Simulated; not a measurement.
# LuP (Fm-3m): cost and accuracy of phonon frequencies, part 2 of 2

Which level is worth its cost for the vibrations of LuP (Fm-3m)?

DFT PBEsol, scalar-relativistic, plane waves, PAW (the session's first sound run).

So far. Step 3 (Relaxing to small forces for the phonons): The forces vanish by symmetry and the pressure is 0.000 GPa, within the tolerances set. The cell now holds 20.20 Å³/atom.

## (4) Phonons at this level, level PBEsol, PAW

Phonons at the base level, against which the other rungs are read.

Input file input.yaml:

```yaml
crystal:
  lattice:
    - [0.0, 2.7235720322, 2.7235720322]
    - [2.7235720322, 0.0, 2.7235720322]
    - [2.7235720322, 2.7235720322, 0.0]
  atoms:
    - { symbol: Lu, position: [0.0, 0.0, 0.0] }
    - { symbol: P, position: [0.5, 0.5, 0.5] }
kpoints:
  mp_grid: { grid: [12, 12, 12] }
hamiltonian:
  xc: pbesol
scf:
  occupations: { method: methfessel_paxton, width: 0.15 }
output:
  eigenvalues: true
phonons:
  method: dfpt
  qmesh: [2, 2, 2]
  temperatures: { t_max: 1000, t_step: 50 }
  qpath:
    path:
      - [[0.0, 0.0, 0.0], [0.5, 0.0, 0.5], [0.625, 0.25, 0.625]]
      - [[0.375, 0.375, 0.75], [0.0, 0.0, 0.0], [0.5, 0.5, 0.5], [0.5, 0.25, 0.75], [0.5, 0.0, 0.5]]
    npoints: 10
```

On the command line:

```console
> dft run input.yaml --threads 4 --pin off --max-ram 7168MiB --backend cpu --events-out ev --progress --plain --runs-dir out
```

Numbers of over 12 decimals in the logs are rounded to 6 here.

The program printed:

```text
[...]
Crystal: 2 atoms, lattice volume = 40.406 Å³
Basis set: ecut = 420 eV, 749 PW (Γ), exchange–correlation on 54×54×54 points (8 copies of the dense FFT grid, shifted against one another)
Bands: 19, of which v1, the nominal top of the filled ones, is band 15 counted from 1 (14 counted from 0)
Symmetry: 48 space group operations
k-points: 72 of 1728
[...]
SCF iter   1: F=—  HF=-15354.747653 eV  |F-HF|=—  |Δ(HF+E_count)|=         —  Δρ=3.56e-3  dr2=8.60e-3  ethr=1.77e-3  ⟨swp⟩=5.5  Hψ=7817  notcnv=0
[...]
SCF iter   9: F=-15354.743742 eV  HF=-15354.743742 eV  |F-HF|=1.82e-12  |Δ(HF+E_count)|=  7.28e-11  S|Δr|=    0.00e0  Δρ=9.42e-8  dr2=1.52e-12  ethr=1.00e-12  ⟨swp⟩=9.6  Hψ=10299  notcnv=0
SCF 1 converged in 9 iterations: F = -15354.743742 eV  dr2 = 1.52e-12
[...]
SCF iter   1: F=—  HF=-15354.743742 eV  |F-HF|=—  |Δ(HF+E_count)|=         —  Δρ=6.83e-7  dr2=5.39e-11  ethr=1.48e-8  ⟨swp⟩=5.7  Hψ=14488  notcnv=0
eigensolver tolerance schedule: the retry pair's looser diagonalisation over-reported the residual by 82253.56 of it (diagonalisation noise at 0.64 of the residual, at the tolerance the schedule requests for it); recorded, not acted on — ethr = c·dr2/N_el stays at c = 1.0e-1
[...]
SCF iter   2: F=—  HF=-15354.743742 eV  |F-HF|=—  |Δ(HF+E_count)|=   5.16e-7  S|Δr|=    0.00e0  Δρ=4.66e-7  dr2=5.91e-11  ethr=1.00e-12  ⟨swp⟩=4.7  Hψ=4850  notcnv=0
[...]
SCF iter   4: F=-15354.743742 eV  HF=-15354.743742 eV  |F-HF|=1.82e-12  |Δ(HF+E_count)|=  5.46e-12  S|Δr|=    0.00e0  Δρ=1.96e-7  dr2=5.56e-12  ethr=1.00e-12  ⟨swp⟩=5.7  Hψ=5118  notcnv=0
SCF 2 converged in 4 iterations: F = -15354.743742 eV  dr2 = 5.56e-12
phonons: the bands overlap, so this run is a metal and interpolates without the dipole-dipole term. If the crystal is really an insulator or semiconductor, its LO-TO splitting is missing
NSCF: frozen V_eff on 72 k-points
WARN: eigensolver did not converge in 6 slots of this pass, the one above among them; of largest residual over every band (k=70): 1 band(s) unlocked (lowest unlocked band 18, counted from 0; max residual 3.92e-4 eV among the unlocked bands, 3.92e-4 eV over every band); of lowest unlocked band (k=4): band 18
[...]
DFPT response loops at q = (0, 0, 0) (fractional): preconditioner auto → Kerker (q_TF=auto, 2.596 Å⁻¹) (partly filled bands, converged f_vac=0.000); β = 1.00, the filter's whole step (`scf.mixing.beta` (0.50) is not read by the response loops under this deck's `scf.mixing.preconditioner`; to damp them name `kerker` or `kerker_dos`, under which they read `scf.mixing.beta`, and type it under 1.00, their step now; both keys bind the ground state too); Broyden in place of MSR1
[...]
SCF converged after 9 iterations
[...]
Free energy (F): -15354.743742 eV
[...]
Internal energy: -15354.744041 eV  (E = F + TS)
E sigma→0 (E₀):  -15354.743817 eV
Entropy (-TS):   0.000299 eV (0.150 meV/atom)
Fermi energy:    13.033650 eV
[...]
--- Band table (eV; the first three rows and the last of 72) ---
  k-point 0: bands = [... 11 lower, 8.7797, 13.7339, 13.7339, 13.7339, 14.5776, 14.5776, 14.5776, 15.4822]
  k-point 1: bands = [... 11 lower, 8.7799, 12.9067, 13.2101, 13.2101, 14.7852, 14.7852, 14.9443, 16.0729]
  k-point 2: bands = [... 11 lower, 8.7802, 11.6244, 12.4337, 12.4337, 15.1907, 15.1907, 15.2213, 17.2535]
  k-point 71: bands = [... 11 lower, 8.7759, 10.3021, 10.3021, 10.3652, 16.3112, 16.3112, 16.7602, 18.9754]
--- Phonons (Γ-DFPT): 2 representative perturbations + reference (Σ response iterations 6) ---
  ASR residual: 5.705e-5 → 0.000e0 eV/Å²; symmetrization residual: 4.608e-6 eV/Å²
  ASR residual per site (eV/Å²): 5.71e-5 2.00e-5
  Γ frequencies (cm⁻¹): 0.00 0.00 0.00 257.51 257.51 257.51
--- Phonons (arbitrary-q DFPT): 3 irreducible q on the 2×2×2 mesh ---
  q = [0.0000, 0.0000, 0.0000] (star 1, of the zone-centre solve; hermiticity 1.44e-6, symmetrization 7.35e-12): -0.00 -0.00 0.00 257.51 257.51 257.51
  q = [0.0000, 0.0000, -0.5000] (star 4, 2 solved perturbations on 476 of 1728 k-point pairs; hermiticity 1.79e-13, symmetrization 1.40e-12): 104.96 104.96 158.98 273.94 273.94 324.65
  q = [0.0000, -0.5000, -0.5000] (star 3, 4 solved perturbations in 886 linear systems a pass and spin channel, the states on 280 of 1728 k-point pairs; hermiticity 2.96e-7, symmetrization 9.77e-13): 86.43 86.43 106.71 262.20 262.20 304.63
  sum rule: each row above includes the acoustic sum rule's correction from the zone centre's row sums; it moved no ω² by more than (0.42 cm⁻¹)²
  mesh force constants: q→R imaginary residual 3.07e-17; ASR residual 5.705e-5 → 0.000e0 eV/Å²; symmetrization residual 1.243e-14 eV/Å²
  interpolated dispersion: 62 rows × 6 modes
  density of states and harmonic sums: on the 20×20×20 q-mesh, interpolated from the force constants of a 2×2×2 supercell (no non-analytic term)
  largest difference from the sums on the solved wave vectors: F 7.32e-2 eV, S 1.05e-4 and C_V 3.23e-5 eV/K
  zero-point energy: 0.071781 eV/cell   skipped modes (ω ≤ 0): 3   left out of the sums: 6.25e-5 of the cell's modes: C_V's classical limit lies that fraction below 3 k_B per atom; for a crystal, a wire or a layer, F and S can be off by more, and a phonons.interpolated_qmesh denser along its periods is the remedy for the sampling
```

Elapsed: 45 s, on 4 threads of Arm Neoverse V2, shared host; peak memory 1.2 GiB.

This step gave:

* sum-rule residual before enforcement: 5.71e-5 eV/Å²
* lowest frequency on the path: 0 cm⁻¹
* point group: m-3m
* highest frequency on the path or at a solved wavevector: 324.7 cm⁻¹
* mean frequency: 193 cm⁻¹
* Debye temperature (second moment): 396 K
* logarithmic mean frequency: 169.5 cm⁻¹
* highest optical mode at the zone centre (no LO-TO term): 257.5 cm⁻¹
* lowest optical zone-centre mode: 257.5 cm⁻¹
* lowest mode on the q mesh (acoustic modes at Γ apart): 86.43 cm⁻¹
* zero-point energy per atom: 35.89 meV
* heat capacity at 300 K: 22.94 J/(mol atoms K)
* vibrational entropy at 300 K: 31.16 J/(mol atoms K)
* edges of the widest gap between branches, on path and mesh: 159, 257.5 cm⁻¹

Patterns of degenerate modes are one choice out of their space. Modes at Γ, with each element's share of the kinetic energy:

```tsv
mode	frequency (cm⁻¹)	symmetry	Lu %	P %
1	0.0	acoustic	85	15
2	0.0	acoustic	85	15
3	0.0	acoustic	85	15
4	257.5	T1u	15	85
5	257.5	T1u	15	85
6	257.5	T1u	15	85
```

Displacements in mode 4 (257.5 cm⁻¹), the largest set to 1:
```
Lu1  0.00  0.00 -0.18
P2   0.00 -0.01  1.00
```

Interpolated from a 2×2×2 q mesh, rough between the solved points. The phonon branches at the labelled points (cm⁻¹):

```tsv
point	branch 1	branch 2	branch 3	branch 4	branch 5	branch 6
Γ	0	0	0	258	258	258
halfway	75	75	117	269	269	280
X	86	86	107	262	262	305
halfway	89	97	107	263	268	304
U	94	108	118	264	283	302
jump to K	94	108	118	264	283	302
halfway	86	90	128	261	280	292
Γ	0	0	0	258	258	258
halfway	79	79	118	264	264	291
L	105	105	159	274	274	325
halfway	101	105	140	269	284	310
W	104	104	114	265	293	293
halfway	94	101	107	263	274	303
X	86	86	107	262	262	305
```

The phonon branches as a text plot (rows in cm⁻¹):

```
    318 |                                      *******
    304 |         ********** ***             **       ***   *****
    291 |       **         ******           *         ******
    277 |    ***        ***     ****      **   *******      **
    264 |**************************************      ************
    250 |
    237 |
    223 |
    210 |
    196 |
    183 |
    169 |
    156 |                                      ******
    142 |                   ****              *      **
    129 |                  *    *            *         **
    115 |      ******    **      *          *            ****
    101 |    **      ***********           *  *******************
     88 |   *    **********    ** **         *                ***
     74 |      **                *        * *
     61 |  * **                   ***      *
     47 |   *                       *    **
     34 | **                        **  **
     20 | *                          *  *
      7 |*                            **
         Γ           X  U|K            Γ         L        W     X
```

Acoustic zeros apart, the lowest mode solved is real, 86.4 cm⁻¹.

## (5) Relaxation at the next level

LDA is the simplest rung. It overbinds, so a smaller cell is to be expected. The cell is relaxed at this level first, starting from the base cell; the level goes from PBEsol, PAW to LDA, PAW.

This step: DFT LDA, scalar-relativistic, plane waves, PAW.

input.yaml, the sections that differ from step 4:

```yaml
hamiltonian:
  xc: lda
output:
  forces: true
  stress: true
  eigenvalues: true
  write_density: true
  write_potential: true
  elf: true
  volumetric_format: npy
relax:
  adjacent_minimum: "off"
  f_tol: 0.001
  max_steps: 60
  cell: { stress_tol: 0.01 }
# crystal, kpoints, scf: as in step 4
# phonons: removed
```

The program printed:

```text
[...]
Crystal: 2 atoms, lattice volume = 40.406 Å³
Basis set: ecut = 420 eV, 749 PW (Γ)
Bands: 19, of which v1, the nominal top of the filled ones, is band 15 counted from 1 (14 counted from 0)
Symmetry: 48 space group operations
[...]
k-points: 72 of 1728
[...]
k-point 71: bands = [... 11 lower, 9.1000, 10.6304, 10.6304, 10.6559, 16.6449, 16.6449, 17.1360, 19.3282]
--- Relaxed structure (5 steps of the walk, 5 accepted, 2 SCFs on fresh bases) ---
[...]
cell:  # Å, volume = 39.1688 Å³
    - [0, 2.695483, 2.695483]
    - [2.695483, 0, 2.695483]
    - [2.695483, 2.695483, 0]
  atoms:
    - { symbol: Lu, position: [0, 0, 0] }
    - { symbol: P, position: [0.500000, 0.500000, 0.500000] }
[key lines of the parts left out:]
SCF converged after 5 iterations
Free energy (F): -15222.227877 eV
Fermi energy:    13.325929 eV
P = ⅓ Tr σ = 0.0000 GPa (0.000 kbar)
```

Wall time 7.3 s (4 threads); peak memory 0.38 GiB; 26 s of CPU time.

Relaxation path:

```tsv
step	energy less that of the first step (eV)	largest force component (eV/Å)	pressure (GPa)	volume (Å³)
1	0.0000	0.0000	-2.97	40.41
2	-0.0045	0.0000	2.65	38.20
3	-0.0121	0.0000	-0.10	39.21
4	-0.0121	0.0000	0.00	39.17
5*	-0.0117	0.0000	-0.01	39.17
6	-0.0117	0.0000	0.00	39.17
7*	-0.0117	0.0000	0.00	39.17
```

Relaxation steps marked * repeat the geometry before them on a plane-wave basis chosen anew for their cell, so energy and pressure can jump there.

The run keeps the 48 symmetry operations that it works with, so distortions that break them were not tested.

```tsv
conventional cell, symmetrised	before	after	change
a (Å)	5.447	5.391	-1.0 %
b (Å)	5.447	5.391	-1.0 %
c (Å)	5.447	5.391	-1.0 %
volume (Å³/atom)	20.20	19.58	-3.1 %
```

Final coordinates:

```xyz
2
Lattice="0.0000 2.6955 2.6955 2.6955 0.0000 2.6955 2.6955 2.6955 0.0000" Properties=species:S:1:pos:R:3 pbc="T T T"
Lu    0.0000    0.0000    0.0000
P     2.6955    2.6955    2.6955
```

This step gave:

```yaml
pressure: 3.25e-5 GPa
volume_per_atom: 19.58 Å³
```

ELF in the ac plane of the conventional cell at fractional y = 0.000, with atoms of Lu and P within 0.2 Å of it. It is the smooth field of the valence electrons, not physical close to the nuclei.

Ten even steps from '0' (0.02) to '9' (0.85), each cell a mean:
```
996269502884389
973169878983158
421147888862113
433223344322234
887411243112688
789613798513898
159626999834882
039626999944870
379624999723885
998511466313799
765311222112466
221135666642112
641158999973136
984269735883279
996279301784499
```
Columns run along a (5.4 Å), rows up along c (5.4 Å), edges of the conventional cell, whose origin can differ from the input's. Atoms in or near the plane, at fractional coordinates: Lu at (0.00, 0.00), Lu at (0.50, 0.50), P at (0.50, 0.00), P at (0.00, 0.50).

Valence density in the ac plane of the conventional cell at fractional y = 0.000, with atoms of Lu and P within 0.2 Å of it. It is the smooth field of the valence electrons, not physical close to the nuclei.

Ten steps, logarithmic in the rise over the least value, from '_' (0 e/Å³) to '@' (39 e/Å³), each cell a mean:
```
@@##--........__......__..++%%
**==..____............____--++
::..________........________..
______________________________
....________..::..________....
......____..==**++--____......
__........--##@@%%++..__......
__........==##@@@@**::__....__
......____::**####==..__......
......____..::==--..______....
..____________....__________..
..____________....__________..
--::______..........______..--
##++::____............__..==##
@@##--........____....__::**@@
```
Columns run along a (5.4 Å), rows up along c (5.4 Å), edges of the conventional cell, whose origin can differ from the input's. Atoms in or near the plane, at fractional coordinates: Lu at (0.00, 0.00), Lu at (0.50, 0.50), P at (0.50, 0.00), P at (0.00, 0.50).

Electrostatic potential energy in the ac plane of the conventional cell at fractional y = 0.000, with atoms of Lu and P within 0.2 Å of it. With pseudopotentials it is smooth inside the atoms' cores, unlike the true potential.

Ten even steps from '0' (-68 eV) to '9' (15 eV), each cell a mean:
```
026997312599840
358999755899864
789999989999988
999999999999999
899999878899999
579998534689985
137996200489952
127985100379851
258997312589973
789998756899997
999999989999999
899999999999999
578999877999986
137998523799852
015897211589730
```
Columns run along a (5.4 Å; values clipped at the 3rd and 97th percentile), rows up along c (5.4 Å), edges of the conventional cell, whose origin can differ from the input's. Atoms in or near the plane, at fractional coordinates: Lu at (0.00, 0.00), Lu at (0.50, 0.50), P at (0.50, 0.00), P at (0.00, 0.50).

The volume is 19.58 Å³/atom, -3.1 % against the base level.

## (6) Phonons at this level, level LDA, PAW

Phonons at this level's own cell.

Input file input.yaml:

```yaml
crystal:
  lattice:
    - [0.0, 2.6954832316, 2.6954832316]
    - [2.6954832316, 0.0, 2.6954832316]
    - [2.6954832316, 2.6954832316, 0.0]
  atoms:
    - { symbol: Lu, position: [0.0, 0.0, 0.0] }
    - { symbol: P, position: [0.5, 0.5, 0.5] }
kpoints:
  mp_grid: { grid: [12, 12, 12] }
hamiltonian:
  xc: lda
scf:
  occupations: { method: methfessel_paxton, width: 0.15 }
output:
  eigenvalues: true
phonons:
  method: dfpt
  qmesh: [2, 2, 2]
  temperatures: { t_max: 1000, t_step: 50 }
  qpath:
    path:
      - [[0.0, 0.0, 0.0], [0.5, 0.0, 0.5], [0.625, 0.25, 0.625]]
      - [[0.375, 0.375, 0.75], [0.0, 0.0, 0.0], [0.5, 0.5, 0.5], [0.5, 0.25, 0.75], [0.5, 0.0, 0.5]]
    npoints: 10
```

The program printed:

```text
[...]
Crystal: 2 atoms, lattice volume = 39.169 Å³
Basis set: ecut = 420 eV, 749 PW (Γ), exchange–correlation on 54×54×54 points (8 copies of the dense FFT grid, shifted against one another)
Bands: 19, of which v1, the nominal top of the filled ones, is band 15 counted from 1 (14 counted from 0)
Symmetry: 48 space group operations
k-points: 72 of 1728
[...]
k-point 71: bands = [... 11 lower, 9.1000, 10.6304, 10.6304, 10.6559, 16.6449, 16.6449, 17.1360, 19.3282]
[...]
ASR residual: 1.033e-4 → 0.000e0 eV/Å²; symmetrization residual: 2.428e-6 eV/Å²
  ASR residual per site (eV/Å²): 1.03e-4 5.56e-5
  Γ frequencies (cm⁻¹): 0.00 0.00 0.00 266.21 266.21 266.21
--- Phonons (arbitrary-q DFPT): 3 irreducible q on the 2×2×2 mesh ---
[...]
interpolated dispersion: 62 rows × 6 modes
[...]
[key lines of the parts left out:]
SCF converged after 10 iterations
Free energy (F): -15222.227878 eV
Fermi energy:    13.325929 eV
```

The job ended after 44 s (4 threads; peak memory 1.1 GiB; 2.8 min of CPU time).

Numbers from this step:

```
sum-rule residual before enforcement                       : 1.03e-4 eV/Å²
highest frequency on the path or at a solved wavevector    : 332.1 cm⁻¹
mean frequency                                             : 198.6 cm⁻¹
Debye temperature (second moment)                          : 407 K
logarithmic mean frequency                                 : 174.4 cm⁻¹
highest optical mode at the zone centre (no LO-TO term)    : 266.2 cm⁻¹
lowest optical zone-centre mode                            : 266.2 cm⁻¹
lowest mode on the q mesh (acoustic modes at Γ apart)      : 88.89 cm⁻¹
zero-point energy per atom                                 : 36.93 meV
heat capacity at 300 K                                     : 22.83 J/(mol atoms K)
vibrational entropy at 300 K                               : 30.50 J/(mol atoms K)
edges of the widest gap between branches, on path and mesh : 162.1, 266.2 cm⁻¹
```

Patterns of degenerate modes are one choice out of their space. The modes at Γ (shares of kinetic energy by element, %):

```tsv
mode	frequency (cm⁻¹)	symmetry	Lu %	P %
1	0.0	acoustic	85	15
2	0.0	acoustic	85	15
3	0.0	acoustic	85	15
4	266.2	T1u	15	85
5	266.2	T1u	15	85
6	266.2	T1u	15	85
```

The highest optical mode at the zone centre (no LO-TO term) is 266.2 cm⁻¹, +8.7 cm⁻¹ against the base run, at a volume -3.1 % from the base. Acoustic zeros apart, the lowest mode solved is real, 88.9 cm⁻¹.

## (7) What came out

```json
{"highest optical mode at the zone centre (no LO-TO term), PBEsol, PAW": "258 cm⁻¹", "highest optical mode at the zone centre (no LO-TO term), LDA, PAW": "266 cm⁻¹"}
```

**Reading.** Across the rungs the highest optical mode at the zone centre (no LO-TO term) spans 258 cm⁻¹ (PBEsol, PAW) to 266 cm⁻¹ (LDA, PAW), a spread of 3.4 % of the base value, while the cell spans 19.58 (LDA, PAW) to 20.20 Å³/atom (PBEsol, PAW). The phonon runs cost from 2.8 min (LDA, PAW) to 2.9 min (PBEsol, PAW) of CPU time. With no gap, or one that is small against the smearing, the frequencies hang on the k mesh and the smearing, most of all near Kohn anomalies. Spin-orbit coupling is left out, which can matter for the heavy elements here. A phonon run warned that its eigensolver left some bands unconverged in a pass. These are harmonic frequencies at zero temperature: anharmonic shifts, linewidths and thermal expansion are left out.

[Logs are printed without paths, hosts, clocks, repeated set-up lines and the standing remarks that a program may print on its own settings, such as how far it seeks lower states.]

[Hosts, paths, dates, database ids (printed as entryN), source tags and the programs' standing remarks are cut or masked in the printed files.]
